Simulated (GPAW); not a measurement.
Two runs on BaAlSiH (P3m1).

```
Ba Al Si H
1.0
     4.33423    0.00000    0.00000
    -2.16711    3.75355    0.00000
     0.00000    0.00000    5.26255
Ba Al Si H
1 1 1 1
Direct
  0.00000 0.00000 0.00044
  0.66667 0.33333 0.46525
  0.33333 0.66667 0.54231
  0.66667 0.33333 0.13491
```

The cell and positions are those that the Materials Project relaxed with its own functionals (PBE, PBE+U or r2SCAN), kept fixed. Spin-orbit coupling is left out unless a run names it.

The first (GPAW, G0W0 on LDA, PAW, 3×3×2 mesh, 182 bands, screening to 96 eV, Godby-Needs plasmon pole) moved the gap on the mesh from 1.07 eV to 1.52 eV.

What gap does the second give (GPAW, G0W0 on LDA, extrapolated in the cutoff, PAW, 3×3×2 mesh, screening to 160 eV, Godby-Needs plasmon pole)?

1.58 eV, that is +0.06 eV from the first. 

These stock PAW sets were not made for GW.

In the G0W0, extrapolated in the cutoff run levels were corrected at 3 k points alone, so a gap called «on the mesh» is the least over those, and an edge elsewhere would be missed.

Measured cost of this study's runs, whether or not they are used above (GPAW, LDA, BaAlSiH, 4 atoms, cutoff 600 eV), all on 4 MPI ranks of Arm Neoverse V1, shared host:

| run | k-mesh | bands | screening cutoff | frequencies | wall time |
| --- | --- | --- | --- | --- | --- |
| SCF | 6×6×4 | – | – | – | 8.4 s |
| states at fixed density | 3×3×2 | 403 | – | – | 51 s |
| G0W0 | 3×3×2 | 182 | 96 eV | plasmon pole | 30 s |
| G0W0 | 3×3×2 | – | 160 eV | plasmon pole | 4.2 min |

Each time is that of one step. Some steps read the files of earlier runs, which need not all be listed here.

[Paths, hosts, dates, memory and timing lines, banners, echoed tables and standing remarks are left out of the program output.]

[Logs are printed without paths, hosts, clocks, repeated set-up lines and the standing remarks that a program may print on its own settings, such as how far it seeks lower states.]

[Runs of the session that timed out or met a known fault of the program may be left out.]

[Hosts, paths, dates, database ids (printed as entryN), source tags and the programs' standing remarks are cut or masked in the printed files.]
